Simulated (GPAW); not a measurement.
# AlP: optical spectrum from first principles

Wanted: where AlP starts to absorb, how strongly, and its refractive index. The cell comes from an older database entry, whose edges can differ from later determinations, mostly by under a per cent.

Calculated with GPAW 26.7.0; DFT, PBE, plane-wave PAW (GPAW data sets), scalar-relativistic, RPA, optical limit.

The database entry behind the starting cell differs from later determinations by our own check (0.1 to 0.3 % short, probably kX units), so it need not match the best structure at ambient conditions.

**1. Set-up**

Symmetry: F-43m, No. 216, cubic system. Conventional cell: a = 5.451 Å, b = 5.451 Å, c = 5.451 Å, α = 90.00°, β = 90.00°, γ = 90.00°. Nearest to P lie 4 Al at 2.36 Å. Nearest to Al lie 4 P at 2.36 Å. Farther neighbours are not listed.

Coordinates:

```cif
data_structure
_symmetry_space_group_name_H-M 'P 1'
_symmetry_Int_Tables_number 1
_cell_length_a 3.8544
_cell_length_b 3.8544
_cell_length_c 3.8544
_cell_angle_alpha 60.000
_cell_angle_beta 60.000
_cell_angle_gamma 60.000
_cell_volume 40.49
loop_
_atom_site_label
_atom_site_type_symbol
_atom_site_fract_x
_atom_site_fract_y
_atom_site_fract_z
_atom_site_occupancy
P1 P 0.75000 0.75000 0.75000 1
Al2 Al 0.00000 0.00000 0.00000 1
```

**2. Dielectric function, RPA**

Transitions between filled and empty bands, summed over the zone, give the optical response, so mesh, band count and broadening shape it.

The induced potential is part of this response.

df.py reads:

```python
from gpaw.response.df import DielectricFunction

df = DielectricFunction('full.gpw', frequencies={'type': 'nonlinear', 'domega0': 0.03, 'omega2': 8},
                        ecut=50,
                        eta=0.12,
                        nbands=28,
                        txt='df.txt')
for direction in ['x', 'z']:
    df.get_dielectric_function(xc='RPA', direction=direction, filename=f'df_{direction}.csv')
```

Started as:

```sh
> OMP_NUM_THREADS=1 python df.py
```

Numbers of over 12 decimals in the logs are rounded to 6 here.

The log of the run:

```text
Using integrator: PointIntegrator
NonLinearFrequencyDescriptor(from 0.000 to 47.973 eV, 460 points)
Nonperiodic BCs:  [False False False]
Using integrator: PointIntegrator
NonLinearFrequencyDescriptor(from 0.000 to 47.973 eV, 460 points)
Nonperiodic BCs:  [False False False]

Calculating chi0 body with:
    Ground state adapter containing:
    Number of spins: 1
    Number of kpoints: 1331
    Number of irreducible kpoints: 56
    Number of completely occupied states: 4
    Number of partially occupied states: 4

    Linear response parametrization:
    q_c: [0.0, 0.0, 0.0]
    Number of frequency points: 460
    Planewave cutoff: 50.0
    Number of bands: 28
    Number of planewaves: 27
    Broadening (eta): 0.12

Integrating chi0 body.

Symmetries of q_c:
    Direct symmetries (Uq -> q): 24
    Indirect symmetries (TUq -> q): 24
In total 48 allowed symmetries.

56 groups of equivalent kpoints. 95.792637% reduction.

Integral kind: spectral function

Calculating chi0 optical extensions with:
    Ground state adapter containing:
    Number of spins: 1
    Number of kpoints: 1331
    Number of irreducible kpoints: 56
    Number of completely occupied states: 4
    Number of partially occupied states: 4

    Linear response parametrization:
    Number of frequency points: 460
    Planewave cutoff: 50.0
    Number of bands: 28
    Number of planewaves: 27
    Broadening (eta): 0.12
Integrating chi0 head and wings.

Symmetries of q_c:
    Direct symmetries (Uq -> q): 24
    Indirect symmetries (TUq -> q): 24
In total 48 allowed symmetries.

56 groups of equivalent kpoints. 95.792637% reduction.

Integral kind: spectral function wings
```

Elapsed: 4.1 s, on 1 thread of Arm Neoverse V2, shared host; peak memory 0.21 GiB.

This step gave:

| Quantity | Value |
| --- | --- |
| electronic dielectric constant ε∞, mean over x, y and z (by symmetry where fewer were run) | 7.627 |
| main peak of Im epsilon, first axis | 4.522 eV |

Some rows of df_x.csv (energy; Re and Im without local fields; Re and Im with them):

```text
0.000000, 8.663233, 0.000000, 7.627274, -0.000000
0.429336, 8.723405, 0.034037, 7.677393, 0.028347
0.878195, 8.922422, 0.073824, 7.843102, 0.061451
1.347938, 9.308041, 0.126521, 8.163954, 0.105224
1.840057, 9.976735, 0.207183, 8.719769, 0.172120
2.356191, 11.144709, 0.356366, 9.689650, 0.295893
2.898142, 13.426629, 0.739863, 11.586642, 0.617290
3.467895, 19.314497, 3.390824, 16.437721, 2.911343
4.067647, 22.786225, 18.118179, 18.798528, 14.190114
4.699832, 1.180352, 20.591325, 1.702236, 17.282317
5.367152, -3.235044, 14.266878, -1.901448, 11.446579
6.072622, -6.214032, 7.691247, -4.975875, 6.980227
6.819608, -4.414855, 5.129343, -3.177400, 4.541307
7.611886, -3.972373, 4.321148, -2.762395, 4.070682
8.453705, -3.494747, 2.358741, -2.630708, 2.600070
9.349861, -2.858691, 1.997906, -1.908157, 2.570117
10.305790, -2.287771, 1.392600, -1.518429, 1.997519
11.327680, -1.481843, 0.751281, -1.260421, 1.083582
12.422601, -0.940853, 0.469366, -0.807098, 0.688385
13.598673, -0.496861, 0.301978, -0.421329, 0.399445
```

The Im ε, E ∥ x or z has structure finer than the step of the table below, so its rows give means over 0.5 eV, whole bins alone (the curve runs from 0 to 14.0 eV). Peaks (eV: height): 4.52: 22.3, 5.66: 15.1.

Values under the direct gap are tails of Lorentzian lines. Im ε, E ∥ x or z against photon energy; means over each step:

| photon energy (eV) | Im ε, E ∥ x or z |
| --- | --- |
| 0.5 | 0.0334 |
| 1.0 | 0.0721 |
| 1.5 | 0.124 |
| 2.0 | 0.205 |
| 2.5 | 0.359 |
| 3.0 | 0.809 |
| 3.5 | 4.07 |
| 4.0 | 12.8 |
| 4.5 | 19.8 |
| 5.0 | 15.7 |
| 5.5 | 12.9 |
| 6.0 | 8.46 |
| 6.5 | 6.28 |
| 7.0 | 4.48 |
| 7.5 | 4.44 |
| 8.0 | 3.79 |
| 8.5 | 2.47 |
| 9.0 | 2.19 |
| 9.5 | 2.00 |
| 10.0 | 1.63 |
| 10.5 | 1.58 |
| 11.0 | 1.07 |
| 11.5 | 0.897 |
| 12.0 | 0.829 |
| 12.5 | 0.681 |
| 13.0 | 0.508 |
| 13.5 | 0.431 |

Re ε, E ∥ x or z against photon energy:

| photon energy (eV) | Re ε, E ∥ x or z |
| --- | --- |
| 0.0 | 7.63 |
| 0.5 | 7.70 |
| 1.0 | 7.91 |
| 1.5 | 8.31 |
| 2.0 | 8.97 |
| 2.5 | 10.1 |
| 3.0 | 12.1 |
| 3.5 | 16.9 |
| 4.0 | 18.4 |
| 4.5 | 7.59 |
| 5.0 | -1.19 |
| 5.5 | 0.0626 |
| 6.0 | -5.62 |
| 6.5 | -4.26 |
| 7.0 | -2.75 |
| 7.5 | -2.90 |
| 8.0 | -3.19 |
| 8.5 | -2.59 |
| 9.0 | -1.73 |
| 9.5 | -2.43 |
| 10.0 | -1.26 |
| 10.5 | -1.77 |
| 11.0 | -1.30 |
| 11.5 | -1.17 |
| 12.0 | -0.969 |
| 12.5 | -0.765 |
| 13.0 | -0.637 |
| 13.5 | -0.473 |

Refractive index n and extinction k against photon energy:

| photon energy (eV) | n | k |
| --- | --- | --- |
| 0.0 | 2.76 | 0 |
| 0.5 | 2.77 | 0.00599 |
| 1.0 | 2.81 | 0.0127 |
| 1.5 | 2.88 | 0.0213 |
| 2.0 | 2.99 | 0.0338 |
| 2.5 | 3.17 | 0.0552 |
| 3.0 | 3.49 | 0.107 |
| 3.5 | 4.13 | 0.412 |
| 4.0 | 4.48 | 1.28 |
| 4.5 | 3.93 | 2.81 |
| 5.0 | 2.74 | 2.95 |
| 5.5 | 2.45 | 2.44 |
| 6.0 | 1.39 | 2.75 |
| 6.5 | 1.41 | 2.50 |
| 7.0 | 1.12 | 2.00 |
| 7.5 | 1.13 | 2.04 |
| 8.0 | 1.02 | 2.06 |
| 8.5 | 0.716 | 1.76 |
| 9.0 | 0.746 | 1.51 |
| 9.5 | 0.626 | 1.68 |
| 10.0 | 0.634 | 1.29 |
| 10.5 | 0.547 | 1.44 |
| 11.0 | 0.436 | 1.22 |
| 11.5 | 0.358 | 1.14 |
| 12.0 | 0.422 | 1.07 |
| 12.5 | 0.354 | 0.943 |
| 13.0 | 0.282 | 0.846 |
| 13.5 | 0.286 | 0.745 |

Values under the direct gap are tails of Lorentzian lines. Table of loss function −Im 1/ε at q → 0, E ∥ x or z by energy loss; read off at these points:

energy loss (eV), loss function −Im 1/ε at q → 0, E ∥ x or z and a bar:
```
      0.0       0.00 
      0.5       0.00 
      1.0       0.00 
      1.5       0.00 
      2.0       0.00 
      2.5       0.00 
      3.0       0.01 
      3.5       0.01 
      4.0       0.02 #
      4.5       0.04 #
      5.0       0.06 ##
      5.5       0.08 ##
      6.0       0.09 ##
      6.5       0.10 ###
      7.0       0.16 #####
      7.5       0.16 ####
      8.0       0.15 ####
      8.5       0.19 ######
      9.0       0.28 ########
      9.5       0.20 ######
     10.0       0.38 ###########
     10.5       0.28 ########
     11.0       0.38 ###########
     11.5       0.40 ###########
     12.0       0.51 ###############
     12.5       0.65 ##################
     13.0       0.75 ######################
     13.5       1.05 ##############################
```

The reflectivity at normal incidence, E ∥ x or z has structure finer than the step of the table below, so its rows give means over 0.25 eV, whole bins alone (the curve runs from 0 to 14.0 eV). Peaks (eV: height): 5.867: 60.6, 6.656: 57.0, 8.147: 56.6, 9.617: 59.1, 10.735: 56.4, 11.479: 54.9, 12.916: 53.2.

Table of reflectivity at normal incidence, E ∥ x or z by photon energy; means over each step:

| photon energy (eV) | reflectivity at normal incidence, E ∥ x or z (%) |
| --- | --- |
| 0.25 | 22.0 |
| 0.50 | 22.1 |
| 0.75 | 22.3 |
| 1.00 | 22.6 |
| 1.25 | 23.0 |
| 1.50 | 23.5 |
| 1.75 | 24.2 |
| 2.00 | 24.9 |
| 2.25 | 25.9 |
| 2.50 | 27.2 |
| 2.75 | 28.7 |
| 3.00 | 30.8 |
| 3.25 | 33.7 |
| 3.50 | 37.6 |
| 3.75 | 40.4 |
| 4.00 | 43.7 |
| 4.25 | 47.7 |
| 4.50 | 50.8 |
| 4.75 | 49.4 |
| 5.00 | 51.2 |
| 5.25 | 49.8 |
| 5.50 | 46.7 |
| 5.75 | 57.1 |
| 6.00 | 57.9 |
| 6.25 | 50.7 |
| 6.50 | 53.1 |
| 6.75 | 53.4 |
| 7.00 | 47.6 |
| 7.25 | 44.4 |
| 7.50 | 47.2 |
| 7.75 | 46.4 |
| 8.00 | 50.9 |
| 8.25 | 55.0 |
| 8.50 | 52.7 |
| 8.75 | 51.7 |
| 9.00 | 44.2 |
| 9.25 | 43.2 |
| 9.50 | 53.6 |
| 9.75 | 52.6 |
| 10.00 | 41.6 |
| 10.25 | 41.5 |
| 10.50 | 50.9 |
| 10.75 | 54.7 |
| 11.00 | 50.6 |
| 11.25 | 48.6 |
| 11.50 | 53.2 |
| 11.75 | 47.2 |
| 12.00 | 47.3 |
| 12.25 | 50.2 |
| 12.50 | 47.8 |
| 12.75 | 50.6 |
| 13.00 | 51.6 |
| 13.25 | 48.6 |
| 13.50 | 47.7 |
| 13.75 | 42.3 |

From ε follow the optical constants at some laser and lamp lines:

| wavelength (nm) | n | k | R (%) | 1/α |
| --- | --- | --- | --- | --- |
| 1550 | 2.79 | 0.010 | 22.4 | 12 µm |
| 1064 | 2.83 | 0.015 | 22.9 | 5.5 µm |
| 800 | 2.89 | 0.022 | 23.6 | 2.9 µm |
| 633 | 2.98 | 0.032 | 24.8 | 1.6 µm |
| 450 | 3.31 | 0.074 | 28.7 | 481 nm |
| 405 | 3.54 | 0.119 | 31.4 | 270 nm |
| 193 | 1.50 | 2.399 | 50.0 | 6.4 nm |

Below the direct gap, k and the depth come from the tails of the Lorentzian lines, not from transitions.

Rows near the edge hang on the gap, which this functional as a rule makes too small, and phonon-assisted absorption is left out.

**3. Results**

| Property | Result |
| --- | --- |
| electronic dielectric constant ε∞, mean over x, y and z (by symmetry where fewer were run) (RPA) | 7.63 |
| main peak of Im epsilon, first axis | 4.52 eV |

At this level (PBE, RPA) AlP has ε∞ = 7.63 and n = 2.79 at 1550 nm, and Im ε peaks at 4.5 eV. Local fields change the static value along x from 8.66 to 7.63 (-12 %). Distinct maxima of Im ε, read by a parabola through the highest points, lie at 4.52 eV (22), 4.89 eV (18) and 5.66 eV (15). Excitons and phonon-assisted transitions are missing; PBE gaps are as a rule too small, which pulls the onset down and ε∞ up. The sum runs over mesh points, so small or evenly spaced maxima can still be ripples of the mesh.

[Machine, clock and banner lines and Python warnings are left out of the logs.]

[Logs are printed without paths, hosts, clocks, repeated set-up lines and the standing remarks that a program may print on its own settings, such as how far it seeks lower states.]

[Hosts, paths, dates, database ids (printed as entryN), source tags and the programs' standing remarks are cut or masked in the printed files.]
